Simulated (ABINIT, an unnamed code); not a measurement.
# BAs (F-43m): elastic constants by linear response, part 4 of 4

Wanted: the second derivatives of the energy of BAs (F-43m) by strain, field and displacement.

ABINIT 10.8.3; DFT LDA, scalar-relativistic, plane waves, PseudoDojo norm-conserving pseudopotentials.

So far. Step 7 (Zone-centre analysis): The rule moves no optical mode by more than 0.1 cm⁻¹. Step 10 (Side by side: ABINIT PseudoDojo and the unnamed code, PseudoDojo): At the zone centre the largest difference (acoustic modes at Γ apart) is 0.01 % of the highest mode.

## 11. Finite strains in the unnamed code

Finite strains of the cell give the same constants by another road.

input.yaml

```yaml
crystal:
  lattice:
    - [0.0, 2.3660490213, 2.3660490213]
    - [2.3660490213, 0.0, 2.3660490213]
    - [2.3660490213, 2.3660490213, 0.0]
  atoms:
    - { symbol: B, position: [0.0, 0.0, 0.0] }
    - { symbol: As, position: [0.25, 0.25, 0.25] }
kpoints:
  mp_grid: { grid: [12, 12, 12] }
hamiltonian:
  xc: lda
  pseudopotentials: { kind: nc, accuracy: standard }
scf:
  occupations: { method: fixed }
output:
  forces: true
  stress: true
  eigenvalues: true
basis:
  ecutwfc: 1142.878
elastic:
  mode: relaxed_ion
```

Started as:

```
$ dft run input.yaml --threads 8 --pin off --max-ram 16384MiB --backend cpu --events-out ev --progress --plain --runs-dir out
```

The program printed:

```text
[...]
Crystal: 2 atoms, lattice volume = 26.491 Å³
Basis set: ecut = 1142.878 eV, 2277 PW (Γ)
Bands: 13, of which v1, the nominal top of the filled ones, is band 9 counted from 1 (8 counted from 0)
Symmetry: 24 space group operations
[...]
k-points: 72 of 1728 (time reversal used)
[...]
SCF iter   1: F=—  HF=-2965.080928 eV  |F-HF|=—  |Δ(HF+E_count)|=         —  Δρ=8.33e-2  dr2=2.39e0  ethr=3.10e-3  ⟨swp⟩=4.3  Hψ=4840  notcnv=0  defer=124
[...]
SCF iter  10: F=-2964.283863 eV  HF=-2964.283863 eV  |F-HF|=4.55e-13  |Δ(HF+E_count)|=  1.36e-12  Δρ=2.85e-8  dr2=4.34e-14  ethr=1.00e-12  ⟨swp⟩=7.4  Hψ=4679  notcnv=0
SCF 1 converged in 10 iterations: F = -2964.283863 eV  dr2 = 4.34e-14
Crystal: 2 atoms, lattice volume = 26.385 Å³
Symmetry: 8 space group operations
k-points: 163 of 1728 (time reversal used)
[...]
iter 1 solved again at ethr=1.02e-6 eV; its pass at ethr=3.10e-3 eV (dr2=1.83e-4 eV) is discarded
[...]
SCF iter   7: F=-2964.283479 eV  HF=-2964.283479 eV  |F-HF|=9.09e-13  |Δ(HF+E_count)|=    0.00e0  Δρ=2.03e-8  dr2=3.60e-14  ethr=1.00e-12  ⟨swp⟩=5.2  Hψ=7838  notcnv=0
SCF 2 converged in 7 iterations: F = -2964.283479 eV  dr2 = 3.60e-14
Crystal: 2 atoms, lattice volume = 26.597 Å³
Basis set: ecut = 1142.878 eV, 2309 PW (Γ)
[...]
SCF iter   5: F=-2964.283479 eV  HF=-2964.283479 eV  |F-HF|=9.09e-13  |Δ(HF+E_count)|=  1.36e-12  Δρ=6.57e-9  dr2=4.40e-15  ethr=1.00e-12  ⟨swp⟩=3.6  Hψ=8421  notcnv=0
SCF 3 converged in 5 iterations: F = -2964.283479 eV  dr2 = 4.40e-15
Crystal: 2 atoms, lattice volume = 26.544 Å³
SCF iter   1: F=—  HF=-2964.283766 eV  |F-HF|=—  |Δ(HF+E_count)|=         —  Δρ=3.02e-7  dr2=1.17e-12  ethr=1.00e-12  ⟨swp⟩=7.4  Hψ=14193  notcnv=0  defer=192
[...]
SCF iter   3: F=-2964.283766 eV  HF=-2964.283766 eV  |F-HF|=9.09e-13  |Δ(HF+E_count)|=  9.09e-13  Δρ=1.32e-8  dr2=3.25e-15  ethr=1.00e-12  ⟨swp⟩=4.0  Hψ=6781  notcnv=0
SCF 4 converged in 3 iterations: F = -2964.283766 eV  dr2 = 3.25e-15
Crystal: 2 atoms, lattice volume = 26.438 Å³
SCF iter   1: F=—  HF=-2964.283767 eV  |F-HF|=—  |Δ(HF+E_count)|=         —  Δρ=2.02e-7  dr2=4.48e-13  ethr=1.00e-12  ⟨swp⟩=7.9  Hψ=14419  notcnv=0  defer=190
[...]
SCF iter   3: F=-2964.283767 eV  HF=-2964.283767 eV  |F-HF|=0.00e0  |Δ(HF+E_count)|=  9.09e-13  Δρ=5.21e-9  dr2=3.07e-15  ethr=1.00e-12  ⟨swp⟩=4.0  Hψ=6536  notcnv=0
SCF 5 converged in 3 iterations: F = -2964.283767 eV  dr2 = 3.07e-15
Symmetry: 4 space group operations
k-points: 280 of 1728 (time reversal used)
[...]
SCF iter   9: F=-2964.283628 eV  HF=-2964.283628 eV  |F-HF|=1.82e-12  |Δ(HF+E_count)|=  4.55e-13  Δρ=6.66e-9  dr2=3.48e-15  ethr=1.00e-12  ⟨swp⟩=4.8  Hψ=12513  notcnv=0
SCF 6 converged in 9 iterations: F = -2964.283628 eV  dr2 = 3.48e-15
relax step   1: F+E_penalty+E_count = -2964.28362772 eV  Δ(F+E_penalty+E_count) = +0.000e0 eV  max|allowed force component| = 3.081e-2 eV/Å  Δτ_max = 0.0000 Å  (9 SCF iters, accepted)
[...]
SCF iter   7: F=-2964.283652 eV  HF=-2964.283652 eV  |F-HF|=4.55e-13  |Δ(HF+E_count)|=    0.00e0  Δρ=1.23e-8  dr2=2.28e-14  ethr=1.00e-12  ⟨swp⟩=5.0  Hψ=12837  notcnv=0
SCF 7 converged in 7 iterations: F = -2964.283652 eV  dr2 = 2.28e-14
relax step   2: F+E_penalty+E_count = -2964.28365193 eV  Δ(F+E_penalty+E_count) = -2.421e-5 eV  max|allowed force component| = 1.112e-2 eV/Å  Δτ_max = 0.0006 Å  (7 SCF iters, accepted)
SCF iter   1: F=—  HF=-2964.283653 eV  |F-HF|=—  |Δ(HF+E_count)|=         —  Δρ=4.69e-5  dr2=3.44e-7  ethr=1.94e-8  ⟨swp⟩=4.3  Hψ=16067  notcnv=0  defer=558
[...]
SCF iter   7: F=-2964.283656 eV  HF=-2964.283656 eV  |F-HF|=4.55e-13  |Δ(HF+E_count)|=    0.00e0  Δρ=9.23e-9  dr2=5.50e-15  ethr=1.00e-12  ⟨swp⟩=4.0  Hψ=12136  notcnv=0
SCF 8 converged in 7 iterations: F = -2964.283656 eV  dr2 = 5.50e-15
relax step   3: F+E_penalty+E_count = -2964.28365556 eV  Δ(F+E_penalty+E_count) = -3.629e-6 eV  max|allowed force component| = 7.498e-8 eV/Å  Δτ_max = 0.0003 Å  (7 SCF iters, accepted)
[...]
relax step   1: F+E_penalty+E_count = -2964.28380338 eV  Δ(F+E_penalty+E_count) = +0.000e0 eV  max|allowed force component| = 1.540e-2 eV/Å  Δτ_max = 0.0000 Å  (9 SCF iters, accepted)
[...]
relax step   2: F+E_penalty+E_count = -2964.28381034 eV  Δ(F+E_penalty+E_count) = -6.960e-6 eV  max|allowed force component| = 2.893e-7 eV/Å  Δτ_max = 0.0005 Å  (7 SCF iters, accepted)
[...]
relax step   1: F+E_penalty+E_count = -2964.28380338 eV  Δ(F+E_penalty+E_count) = +0.000e0 eV  max|allowed force component| = 1.540e-2 eV/Å  Δτ_max = 0.0000 Å  (9 SCF iters, accepted)
[...]
relax step   2: F+E_penalty+E_count = -2964.28381034 eV  Δ(F+E_penalty+E_count) = -6.960e-6 eV  max|allowed force component| = 9.768e-10 eV/Å  Δτ_max = 0.0005 Å  (7 SCF iters, accepted)
[...]
relax step   1: F+E_penalty+E_count = -2964.28362772 eV  Δ(F+E_penalty+E_count) = +0.000e0 eV  max|allowed force component| = 3.081e-2 eV/Å  Δτ_max = 0.0000 Å  (9 SCF iters, accepted)
[...]
SCF iter   7: F=-2964.283656 eV  HF=-2964.283656 eV  |F-HF|=4.55e-13  |Δ(HF+E_count)|=  9.09e-13  Δρ=1.98e-8  dr2=5.90e-14  ethr=1.00e-12  ⟨swp⟩=3.0  Hψ=14651  notcnv=0
SCF 17 converged in 7 iterations: F = -2964.283656 eV  dr2 = 5.90e-14
relax step   2: F+E_penalty+E_count = -2964.28365556 eV  Δ(F+E_penalty+E_count) = -2.784e-5 eV  max|allowed force component| = 6.634e-7 eV/Å  Δτ_max = 0.0009 Å  (7 SCF iters, accepted)
[...]
SCF iter   2: F=-2964.283656 eV  HF=-2964.283656 eV  |F-HF|=1.82e-12  |Δ(HF+E_count)|=  1.36e-12  Δρ=6.24e-9  dr2=2.80e-15  ethr=1.00e-12  ⟨swp⟩=5.0  Hψ=13189  notcnv=0
SCF 18 converged in 2 iterations: F = -2964.283656 eV  dr2 = 2.80e-15
SCF converged after 10 iterations
Free energy (F): -2964.283863 eV
[...]
Internal energy: -2964.283863 eV  (E = F + TS)
E sigma→0 (E₀):  -2964.283863 eV
Fermi energy:    11.521412 eV
[...]
--- Stress (GPa, compression-positive) ---
        0.001417       0.000000      -0.000000
       -0.000000       0.001417       0.000000
       -0.000000       0.000000       0.001417
  P = ⅓ Tr σ = 0.0014 GPa (0.014 kbar)
--- Band table (eV; the first three rows and the last of 72) ---
  k-point 0: bands = [... 5 lower, -4.1298, 11.5214, 11.5214, 11.5214, 14.8235, 14.8235, 14.8235, 16.5361]
  k-point 1: bands = [... 5 lower, -4.0132, 10.4762, 11.2963, 11.2963, 14.9991, 15.1191, 15.1191, 17.1243]
  k-point 2: bands = [... 5 lower, -3.6671, 8.5290, 10.8217, 10.8217, 14.9223, 15.7310, 15.7310, 18.3844]
  k-point 71: bands = [... 5 lower, 0.3032, 3.4677, 5.8549, 6.1556, 16.7469, 17.5457, 18.3095, 18.7635]
--- Elastic constants: 2 strain directions × 4 members + reference (group order 24) ---
  dense FFT box of the reference and of every strained cell: 40×40×40
  strains applied: 11, 23; error gains: componentwise 1.00 (the most a stress slope's error grows in a printed constant), spectral 1.73 (1 for all six strains in a standard setting)
  C = ∂σ_k/∂η_j (tension-positive GPa; Voigt order 11 22 33 23 13 12):
       289.543     75.314     75.314     -0.000     -0.000     -0.000
        75.314    289.543     75.314     -0.000     -0.000      0.000
        75.314     75.314    289.543     -0.000      0.000     -0.000
        -0.000      0.000      0.000    156.115     -0.000     -0.000
        -0.000     -0.000     -0.000      0.000    156.115     -0.000
         0.000     -0.000      0.000      0.000     -0.000    156.115
  reference stress σ⁰ (GPa):     -0.001     -0.001     -0.001     -0.000      0.000      0.000
  C* (energy form; C + prestress term) asymmetry max|C*_kj − C*_jk| = 2.842e-14 GPa — a small one proves nothing (zero by symmetry where the batch's group is 432, −43m or m−3m); a large one is finite-difference/SCF noise where every solve meets its electron count
  moduli (Voigt/Reuss/Hill, GPa): K = 146.72/146.72/146.72   G = 136.51/131.97/134.24   E = 308.61   ν = 0.149
  mechanically stable: yes (min eigenvalue of sym C = 156.11 GPa)
  strain η (Voigt 11):  stress-route row diagonal C_11 = 289.54 GPa, energy-path curvature d²(F+E_count+ΔE)/dδ²/Ω₀ = 289.54 GPa
    cells at ±δ against ±2δ: C11 289.54 and 289.53 GPa, apart by 0.00 % of the column's largest entry
         δ    σ_11 (GPa)             F (eV)   n_scf  n_hpsi   n_pw
    -4.000e-3      -1.1650       -2964.2834788       7   36802   2332   relax 0 steps, max|allowed force component| 1.14e-16 eV/Å
    -2.000e-3      -0.5819       -2964.2837667       3   26878   2337   relax 0 steps, max|allowed force component| 1.11e-16 eV/Å
     2.000e-3       0.5763       -2964.2837656       3   27010   2357   relax 0 steps, max|allowed force component| 1.11e-16 eV/Å
     4.000e-3       1.1512       -2964.2834790       5   30800   2361   relax 0 steps, max|allowed force component| 1.11e-16 eV/Å
[...]
δ    σ_23 (GPa)             F (eV)   n_scf  n_hpsi   n_pw
    -4.000e-3      -0.6245       -2964.2836556       2   34707   2337   relax 3 steps, max|allowed force component| 7.50e-8 eV/Å
    -2.000e-3      -0.3122       -2964.2838103       2   34965   2343   relax 2 steps, max|allowed force component| 2.89e-7 eV/Å
     2.000e-3       0.3122       -2964.2838103       2   34951   2343   relax 2 steps, max|allowed force component| 9.77e-10 eV/Å
     4.000e-3       0.6245       -2964.2836556       2   35818   2337   relax 2 steps, max|allowed force component| 6.63e-7 eV/Å
```

Elapsed: 45 s, on 8 threads of Intel Xeon 6975P-C (Granite Rapids), shared host; peak memory 0.78 GiB.

Read from the output:

```
pressure : 0.001417 GPa
```

The Voigt bulk modulus by finite strains is 146.7 GPa.

## 12. The two compared

The two runs side by side. Further quantities:

```csv
quantity,ABINIT,unnamed code
C11 (GPa),289.5,289.5
C12 (GPa),75.27,75.31
C13 (GPa),75.27,75.31
C22 (GPa),289.5,289.5
C23 (GPa),75.27,75.31
C33 (GPa),289.5,289.5
C44 (GPa),156.1,156.1
C55 (GPa),156.1,156.1
C66 (GPa),156.1,156.1
```

## 13. Summary of results

```yaml
space_group_after_relaxation: F-43m
volume_per_atom: 13.2 Å³
highest_optical_zone_centre_mode_no_lo_to_term: 700.4 cm⁻¹
highest_mode_moved_by_the_lo_to_term: 704.6 cm⁻¹
mean_high_frequency_dielectric_constant: 9.60
largest_born_charge_in_size_third_of_the_trace: 0.538 e
mean_static_dielectric_constant: 9.72
c11_c33_c44_c12_relaxed_ions: 289.5, 289.5, 156.1, 75.27 GPa
imaginary_optical_modes_at_the_zone_centre_no_q_mesh_in_this_session: none
largest_difference_from_dft_pseudodojo: 0.09 cm⁻¹
```

**Reading.** BAs (F-43m) has a bulk modulus of 146.7 GPa (Voigt mean, relaxed ions). Its largest piezoelectric constant is 0.14 C/m² in size. At the LDA level the optical modes of BAs (F-43m) at the zone centre (no LO-TO term) lie at 700 cm⁻¹. Along the directions run, the highest mode that the macroscopic field moves lies at 705 cm⁻¹. Lattice motion raises the mean dielectric constant from 9.601 to 9.717. Letting the ions relax under strain lowers the stiffness by up to 21 GPa. Strain response and finite strains agree within 0.0 % of the largest constant. The Lyddane-Sachs-Teller relation holds: (ωLO/ωTO)² is 1.01 and ε₀/ε∞ is 1.01. ABINIT PseudoDojo and the unnamed code, PseudoDojo agree to 0.09 cm⁻¹ (0.01 % of the highest mode compared) on all solved modes but the acoustic ones at Γ, without the LO-TO term. These are harmonic frequencies at zero temperature: anharmonic shifts and linewidths and thermal expansion are left out.

[Host names and launcher messages were left out of these logs when they were recorded.]

[Logs are printed without paths, hosts, clocks, repeated set-up lines and the standing remarks that a program may print on its own settings, such as how far it seeks lower states.]

[Hosts, paths, dates, database ids (printed as entryN), source tags and the programs' standing remarks are cut or masked in the printed files.]
